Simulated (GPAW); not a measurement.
Two runs on CaZn2As2 (P-3m1).

```xyz
5
Lattice="4.1620 0.0000 0.0000 -2.0810 3.6044 0.0000 0.0000 0.0000 7.0100" Properties=species:S:1:pos:R:3 pbc="T T T"
Ca    0.0000    0.0000    0.0000
Zn    0.0000    2.4029    4.4184
Zn    2.0810    1.2015    2.5916
As    0.0000    2.4029    1.8107
As    2.0810    1.2015    5.1993
```

The cell and positions come from the Crystallography Open Database and are kept as given unless a step says otherwise.

The first (GPAW, G0W0 on LDA, PAW, 3×3×2 mesh, 164 bands, screening to 78 eV, Godby-Needs plasmon pole) moved the gap on the mesh from 0.29 eV to 1.17 eV.

Q: What gap does the second give (GPAW, one-shot HSE06 on LDA, PAW, 3×3×2 mesh, static)?

1.26 eV, that is +0.09 eV from the first. A hybrid holds a fixed share of exchange, and no screening is computed.

The 3×3×2 mesh is coarse for this cell, which bears on the long-range parts of exchange and screening.

Wall times in the study that this comes from, which may hold more runs than are used here (GPAW, CaZn2As2, 5 atoms, cutoff 600 eV), all on 4 MPI ranks of Arm Neoverse V2, shared host:

| run | level | k-mesh | bands | screening cutoff | frequencies | wall time |
| --- | --- | --- | --- | --- | --- | --- |
| SCF | LDA | 6×6×4 | – | – | – | 21 s |
| states at fixed density | LDA | 3×3×2 | 363 | – | – | 83 s |
| G0W0 | LDA | 3×3×2 | 164 | 78 eV | plasmon pole | 24 s |
| hybrid levels | HSE06 on LDA | 3×3×2 | – | – | – | 2.6 s |

Each time is that of one step. Some steps read the files of earlier runs, which need not all be listed here.

[Paths, hosts, dates, memory and timing lines, banners, echoed tables and standing remarks are left out of the program output.]

[Logs are printed without paths, hosts, clocks, repeated set-up lines and the standing remarks that a program may print on its own settings, such as how far it seeks lower states.]

[Runs of the session that timed out or met a known fault of the program may be left out.]

[Hosts, paths, dates, database ids (printed as entryN), source tags and the programs' standing remarks are cut or masked in the printed files.]
